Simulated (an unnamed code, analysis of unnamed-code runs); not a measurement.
**Does V_Se go to the (111) surface of Li2Se?**

Question: does neutral V_Se prefer the (111) surface of Li2Se or the inside, and by how much? The same defect is put at one site in each of several layers from the top towards the middle of one slab. Model: a cell of 36 host atoms with 1 Se taken out.

Method: plane-wave PAW DFT, PBE and HSE06; a slab with vacuum, neutral defects, in the unnamed code.

This is a report of a sequence of runs, with most program output left out.

## (1) The structure

The cell holds 35 atoms: 24 Li and 11 Se. Cell: a = 8.418 Å, b = 8.418 Å, c = 22.000 Å, α = 90.0°, β = 90.0°, γ = 120.0°. It derives from Li2Se (space group Fm-3m), repeated 2×2×1. Vacuum lies along c. Nearest the centre at fractional (0.499, 0.498, 0.659): Li21 at 2.52 Å, Li30 at 2.52 Å, Li3 at 2.52 Å, Li14 at 2.60 Å, Li32 at 2.60 Å, Li5 at 2.60 Å, Li29 at 2.62 Å, Se25 at 4.21 Å.

Structure file:

```xyz
35
Lattice="8.4175 0.0000 0.0000 -4.2088 7.2898 0.0000 0.0000 0.0000 22.0000" Properties=species:S:1:pos:R:3
Li    2.1083    1.2062    8.4116
Li   -0.0030   -0.0113   11.8782
Li    0.0013    2.4167   15.1548
Li    0.0018    2.4195   10.1069
Li    2.1033    1.2028   13.5748
Li    0.0001   -0.0061    6.8373
Se    0.0001   -0.0114   14.4975
Se    0.0030    2.4226    7.4867
Se    2.1032    1.2035   10.9924
Li    0.0011    4.8533    8.4134
Li   -2.1070    3.6357   11.8802
Li   -2.1040    6.0608   15.1473
Li   -2.1046    6.0638   10.1072
Li    0.0025    4.8457   13.5750
Li   -2.1012    3.6385    6.8333
Se   -2.1032    3.6321   14.5021
Se   -2.1040    6.0666    7.4853
Se    0.0005    4.8473   10.9944
Li    6.3153    1.2086    8.4123
Li    4.2081   -0.0131   11.8786
Li    4.2091    2.4179   15.1516
Li    4.2059    2.4191   10.1056
Li    6.3106    1.2043   13.5720
Li    4.2107   -0.0085    6.8367
Se    4.2064   -0.0113   14.4988
Se    4.2123    2.4224    7.4838
Se    6.3105    1.2063   10.9915
Li    4.2097    4.8488    8.4128
Li    2.1064    3.6334   11.8815
Li    2.1025    6.0656   15.1477
Li    2.1045    6.0657   10.1084
Li    4.2102    4.8484   13.5781
Li    2.1071    3.6375    6.8349
Se    2.1060    6.0659    7.4888
Se    4.2082    4.8487   10.9935
```

The cell's shortest repeat is 8.4 Å.

## (2) The clean slab

The slab is cut stoichiometric, symmetric and without a dipole, at the in-plane lattice of the database's bulk structure, and all its atoms relax. Miller indices refer to pymatgen's conventional standard cell, whose axes can be ordered otherwise than in the space-group symbol.

slab/input.yaml

```yaml
crystal:
  lattice:
    - [4.208762, 0.0, 0.0]
    - [-2.104381, 3.644895, 0.0]
    - [0.0, 0.0, 22.0]
  atoms:
    - { symbol: Li, position: [0.6666667, 0.3333333, 0.3828486] }
    - { symbol: Li, position: [0.0, 0.0, 0.5390505] }
    - { symbol: Li, position: [0.3333333, 0.6666667, 0.6952523] }
    - { symbol: Li, position: [0.3333333, 0.6666667, 0.4609495] }
    - { symbol: Li, position: [0.6666667, 0.3333333, 0.6171514] }
    - { symbol: Li, position: [0.0, 0.0, 0.3047477] }
    - { symbol: Se, position: [0.0, 0.0, 0.6562018] }
    - { symbol: Se, position: [0.3333333, 0.6666667, 0.3437982] }
    - { symbol: Se, position: [0.6666667, 0.3333333, 0.5] }
basis:
  ecutwfc: 420
  xc_grid: 2
hamiltonian:
  xc: pbe
kpoints:
  mp_grid: { grid: [4, 4, 1] }
scf:
  occupations: { method: fermi_dirac, width: 0.01 }
  max_iter: 100
relax:
  f_tol: 0.01
  max_steps: 100
  random_displacement: { amplitude: 0.03, seed: 6682 }
output:
  forces: true
  eigenvalues: true
```

Started as:

```console
> dft run input.yaml --threads 4 --pin off --max-ram 18841MiB --backend cpu --events-out ev --progress --plain --runs-dir out
```

Run time: 14 s. Hardware: 4 threads of Arm Neoverse V2, shared host; peak memory 0.68 GiB; 52 s of CPU time.

Step by step:

```csv
step,energy less that of the first step (eV),largest force component (eV/Å)
1,0.0000,0.6292
2,-0.1019,0.1215
3,-0.1089,0.0313
4,-0.1092,0.0033
```

The atoms that moved most (Å, from the sites as typed, ahead of the random displacement, the mean shift of all atoms taken out):

```csv
atom,dx,dy,dz,length
Li6,0.000,0.000,0.132,0.132
Li3,0.000,0.000,-0.132,0.132
Se8,0.000,0.000,-0.073,0.073
Se7,0.000,0.000,0.073,0.073
Li4,0.000,0.000,-0.029,0.029
Li2,0.000,0.000,0.028,0.028
Li1,0.000,0.000,-0.007,0.007
Li5,0.000,0.000,0.007,0.007
```

With the common shift taken out, atoms move by up to 0.13 Å from the bulk-cut sites, and by up to 0.13 Å along the normal.

On a dense mesh the slab's energy differs by 2 meV an atom, so the sampling is kept; the layers are compared at one sampling, where most of this error should cancel, which was not tested.

## (3) Does the supercell reconstruct?

The clean supercell is relaxed from displaced atoms, since a reconstruction that only the larger cell allows would otherwise be counted to the defect.

pristine.relax/input.yaml

```yaml
crystal:
  lattice:
    - [8.417524, 0.0, 0.0]
    - [-4.208762, 7.28979, 0.0]
    - [0.0, 0.0, 22.0]
  atoms:
    - { symbol: Li, position: [0.33267418, 0.1652217, 0.3822076] }
    - { symbol: Li, position: [-0.00066468, -0.00137935, 0.54003542] }
    - { symbol: Li, position: [0.16605603, 0.33197793, 0.68895513] }
    - { symbol: Li, position: [0.16599913, 0.33193335, 0.45934515] }
[... 26 atom lines left out ...]
    - { symbol: Li, position: [0.66599913, 0.83193335, 0.45934515] }
    - { symbol: Li, position: [0.83271991, 0.66529677, 0.61716951] }
    - { symbol: Li, position: [0.49933539, 0.49855205, 0.31044436] }
    - { symbol: Se, position: [0.4993837, 0.49864166, 0.65922587] }
    - { symbol: Se, position: [0.66599851, 0.83188286, 0.34015603] }
    - { symbol: Se, position: [0.83265294, 0.66527553, 0.49968827] }
basis:
  ecutwfc: 420
  xc_grid: 2
hamiltonian:
  xc: pbe
kpoints:
  mp_grid: { grid: [2, 2, 1] }
scf:
  occupations: { method: fermi_dirac, width: 0.01 }
  max_iter: 80
output:
  forces: true
relax:
  f_tol: 0.015
  max_steps: 80
  random_displacement: { amplitude: 0.05, seed: 6691 }
```

It took 48 s on 4 threads; peak memory 4.2 GiB.

Atoms end at most 0.01 Å from the small cell's positions, so the small cell's structure is at least a local minimum.

## (4) The defect, layer by layer

Each layer's defect is relaxed from random displacements, at more than one total moment, because the electrons or holes left behind may pair or not. Layer 1 is shown in full.

layer1_M0.relax/input.yaml

```yaml
crystal:
  lattice:
    - [8.417524, 0.0, 0.0]
    - [-4.208762, 7.28979, 0.0]
    - [0.0, 0.0, 22.0]
  atoms:
    - { symbol: Li, position: [0.33320164, 0.16546282, 0.3823475] }
    - { symbol: Li, position: [-0.00113086, -0.00155064, 0.53991885] }
    - { symbol: Li, position: [0.16591814, 0.33151844, 0.68885305] }
    - { symbol: Li, position: [0.16616902, 0.33190135, 0.45940513] }
    - { symbol: Li, position: [0.33237255, 0.16499644, 0.61703504] }
    - { symbol: Li, position: [-0.00040346, -0.00083229, 0.3107879] }
    - { symbol: Se, position: [-0.00076478, -0.00155989, 0.65897727] }
    - { symbol: Se, position: [0.1665208, 0.33232466, 0.34030518] }
[... 23 atom lines left out ...]
    - { symbol: Li, position: [0.832713, 0.66509091, 0.61718585] }
    - { symbol: Li, position: [0.49982107, 0.49898817, 0.31067503] }
    - { symbol: Se, position: [0.66624581, 0.83211467, 0.34039858] }
    - { symbol: Se, position: [0.83250814, 0.6651386, 0.49970606] }
basis:
  ecutwfc: 420
  xc_grid: 2
hamiltonian:
  xc: pbe
kpoints:
  mp_grid: { grid: [2, 2, 1] }
scf:
  occupations: { method: fermi_dirac, width: 0.01 }
  max_iter: 80
output:
  forces: true
relax:
  f_tol: 0.03
  max_steps: 90
  random_displacement: { amplitude: 0.05, seed: 6683 }
```

The job ended after 42 s (4 threads; peak memory 4 GiB; 2.7 min of CPU time).

Relaxation path:

```csv
step,energy less that of the first step (eV),largest force component (eV/Å)
1,0.0000,0.3493
2,-0.1038,0.1461
3,-0.1569,0.0177
4,-0.1569,0.0177
```

The atoms that moved most (Å, from the sites as typed, ahead of the random displacement, the mean shift of all atoms taken out):

```csv
atom,dx,dy,dz,length
Li3,0.108,0.067,-0.082,0.151
Li30,0.004,-0.126,-0.076,0.147
Li21,-0.109,0.067,-0.073,0.147
Li32,0.074,0.044,-0.042,0.096
Li14,-0.070,0.046,-0.033,0.090
Li5,0.003,-0.075,-0.037,0.084
Li29,-0.003,0.004,0.066,0.066
Li12,0.000,0.006,0.062,0.062
```

The relaxed structure:

```xyz
35
Lattice="8.4175 0.0000 0.0000 -4.2088 7.2898 0.0000 0.0000 0.0000 22.0000" Properties=species:S:1:pos:R:3
Li    2.1051    1.2032    8.4097
Li   -0.0118   -0.0043   11.8764
Li    0.1086    2.4799   15.0668
Li    0.0015    2.4185   10.1131
Li    2.1054    1.1246   13.5316
Li   -0.0001   -0.0156    6.8316
Se   -0.0021   -0.0115   14.5028
Se   -0.0007    2.4127    7.4919
Se    2.1026    1.2061   10.9941
Li    0.0024    4.8435    8.4073
Li   -2.1034    3.6174   11.8778
Li   -2.1047    6.0635   15.2035
Li   -2.1043    6.0616   10.1057
Li   -0.0687    4.8887   13.5362
Li   -2.1048    3.6297    6.8361
Se   -2.1054    3.6324   14.5041
Se   -2.1034    6.0609    7.4885
Se    0.0009    4.8446   10.9955
Li    6.3118    1.1958    8.4178
Li    4.2156   -0.0062   11.8789
Li    4.0995    2.4813   15.0731
Li    4.2035    2.4186   10.1118
Li    6.3121    1.2030   13.6119
Li    4.2119   -0.0151    6.8275
Se    4.2085   -0.0102   14.5042
Se    4.2075    2.4140    7.4880
Se    6.3094    1.2007   10.9981
Li    4.2069    4.8444    8.4076
Li    2.1029    3.6342   11.9411
Li    2.1054    5.9364   15.0662
Li    2.1021    6.0555   10.1101
Li    4.2837    4.8887   13.5305
Li    2.1034    3.6268    6.8288
Se    2.1047    6.0577    7.4858
Se    4.2046    4.8460   10.9919
```

The atoms nearest to the centre after the run:

```csv
atom,distance (Å)
Li30,2.371
Li21,2.374
Li3,2.374
Li29,2.560
Li14,2.689
Li5,2.690
Li32,2.695
Se16,4.207
Se7,4.207
Se25,4.207
Se18,4.264
Se9,4.265
Se35,4.265
```

All relaxations:

```csv
layer,depth (Å),moment (μB),outcome,structures computed,largest displacement from the input (Å),time
1,0.65,0,converged,4,0.15,42 s
1,0.65,2,converged,4,0.20,2 min
2,4.16,0,converged,4,0.07,43 s
2,4.16,2,converged,4,0.11,2.1 min
```

The relaxation ends 4.5 meV an atom lower than the displaced start, with a largest force component of 0.018 eV/Å.

## (5) Energies and states

Single points on the relaxed structures give the energies, all at one sampling, and show where the defect's states lie.

layer2_M0.point.pbe/input.yaml

```yaml
crystal:
  lattice:
    - [8.417524, 0.0, 0.0]
    - [-4.208762, 7.28979, 0.0]
    - [0.0, 0.0, 22.0]
  atoms:
    - { symbol: Li, position: [0.33224733, 0.16517811, 0.38529307] }
    - { symbol: Li, position: [0.00151388, 1.94e-06, 0.53887743] }
[... 1 atom line left out ...]
    - { symbol: Li, position: [0.16699585, 0.33050646, 0.46056141] }
    - { symbol: Li, position: [0.33269398, 0.16485916, 0.6138358] }
[... 6 atom lines left out ...]
    - { symbol: Li, position: [0.16694437, 0.83502857, 0.46031015] }
[... 8 atom lines left out ...]
    - { symbol: Li, position: [0.66281107, 0.33054275, 0.46033718] }
[... 6 atom lines left out ...]
    - { symbol: Li, position: [0.49731324, 0.49577991, 0.53881825] }
[... 6 atom lines left out ...]
    - { symbol: Se, position: [0.83196642, 0.66540615, 0.49955493] }
basis:
  ecutwfc: 420
  xc_grid: 2
hamiltonian:
  xc: pbe
kpoints:
  mp_grid: { grid: [2, 2, 1] }
scf:
  occupations: { method: fermi_dirac, width: 0.01 }
  max_iter: 80
output:
  forces: true
  eigenvalues: true
  eigenstates: { localisation: true }
  populations: true
checkpoint:
  write: "../layer2_M0.point.pbe.run"
  compress: false
  write_wavefunctions: false
  write_every: 100000
```

The job ended after 28 s (4 threads; peak memory 4.1 GiB; 1.8 min of CPU time).

States next to the filling edge at the first k-point, on the run's own zero (eigenstates.tsv). The participation number counts the atoms that a state is spread over, of 35; bands count from 0.

```csv
spin,band,energy (eV),occupation,participation,largest share on,share
both,118,-1.431,2.00,9.4,Se34,0.20
both,119,-1.178,2.00,13.3,Se15,0.10
both,120,-1.177,2.00,13.3,Se15,0.10
both,121,-1.107,2.00,16.0,Se34,0.11
both,122,-1.107,2.00,16.0,Se34,0.11
both,123,0.365,2.00,11.6,Li4,0.11
both,124,2.293,0.00,24.1,Li20,0.07
both,125,2.375,0.00,19.7,Li14,0.10
both,126,2.443,0.00,32.2,Li23,0.04
both,127,2.446,0.00,32.2,Li10,0.04
both,128,2.812,0.00,27.0,Li14,0.08
```

Under PBE, periodic cell with vacuum at the first k-point of a 2×2×1 Γ-centred mesh, the highest filled state is spread over 12 of 35 atoms, and the lowest empty one, 1.93 eV above it, is spread over 24 of 35 atoms.

Valence electrons by atom (Löwdin), nearest atoms first, with the excess over far atoms of the same element, which can also hold differences between inequivalent host sites (the log counts sites from 0):

```csv
atom,distance from the centre (Å),electrons,excess
Li5,2.51,2.460,0.123
Li1,2.52,2.459,0.122
Li12,2.56,2.460,0.123
Li21,2.56,2.459,0.123
Li28,2.56,2.460,0.123
Li4,2.56,2.460,0.123
Li2,2.56,2.459,0.123
Li19,2.56,2.459,0.122
```

Against the clean slab and Se (trigonal (grey) selenium):

```csv
layer,depth (Å),total moment (μB),formation energy (eV),against the deepest layer (eV)
1,0.65,0,4.53,0.04
1,0.65,2,5.54,1.05
2,4.16,0,4.49,0.00
2,4.16,2,5.57,1.08
```

## (6) The same structures under HSE06

HSE06 on the same structures tests whether the order of the layers belongs to the functional.

layer2_M0.point.hse06/input.yaml, as its differences from layer2_M0.point.pbe/input.yaml of step 5:

```diff
@@ -23,3 +23,3 @@
 hamiltonian:
-  xc: pbe
+  xc: hse06
 kpoints:
@@ -28,3 +28,3 @@
   occupations: { method: fermi_dirac, width: 0.01 }
-  max_iter: 80
+  max_iter: 100
 output:
@@ -35,3 +35,3 @@
 checkpoint:
-  write: "../layer2_M0.point.pbe.run"
+  write: "../layer2_M0.point.hse06.run"
   compress: false
```

Wall time 8.8 min (4 threads); peak memory 7 GiB; 34 min of CPU time.

Against the clean slab and Se (trigonal (grey) selenium):

```csv
layer,depth (Å),total moment (μB),formation energy (eV),against the deepest layer (eV)
1,0.65,0,4.88,0.02
2,4.16,0,4.86,0.00
```

The highest layer obtained now stands +0.02 eV from the deepest, against +0.04 eV before.

## (7) What came out

| Item | Value |
| --- | --- |
| highest less deepest of the layers obtained (PBE) | 0.04 eV |
| layer of the lowest energy (PBE) | 2 |
| highest less deepest of the layers obtained (HSE06) | 0.02 eV |
| layer of the lowest energy (HSE06) | 2 |

In words: Under PBE V_Se is 0.04 eV higher in layer 1 than in layer 2, 4.2 Å down, so the two sites are alike within the accuracy here. The functionals give the same layer as lowest. The clean slab's gap at this sampling is 3.20 eV. Not obtained: single point, layer 1, HSE06 at 2 μB (time limit) and single point, layer 2, HSE06 at 2 μB (time limit). Limits: neutral states alone; one site a layer, which need not be the same crystallographic site in every layer, at most four layers; one defect on one side of the slab, 8.4 Å from its images and with no dipole correction; the deepest layer of so thin a slab is not yet bulk, and the thickness was not varied; the in-plane lattice is the database's, not relaxed here; no adsorbates, no temperature.

[Logs are printed without paths, hosts, clocks, repeated set-up lines and the standing remarks that a program may print on its own settings, such as how far it seeks lower states.]

[Hosts, paths, dates, database ids (printed as entryN), source tags and the programs' standing remarks are cut or masked in the printed files.]

[Maps of the electrostatic potential energy from the unnamed code leave out the sawtooth potential of an applied field or a dipole correction, so their vacuum need not be flat.]
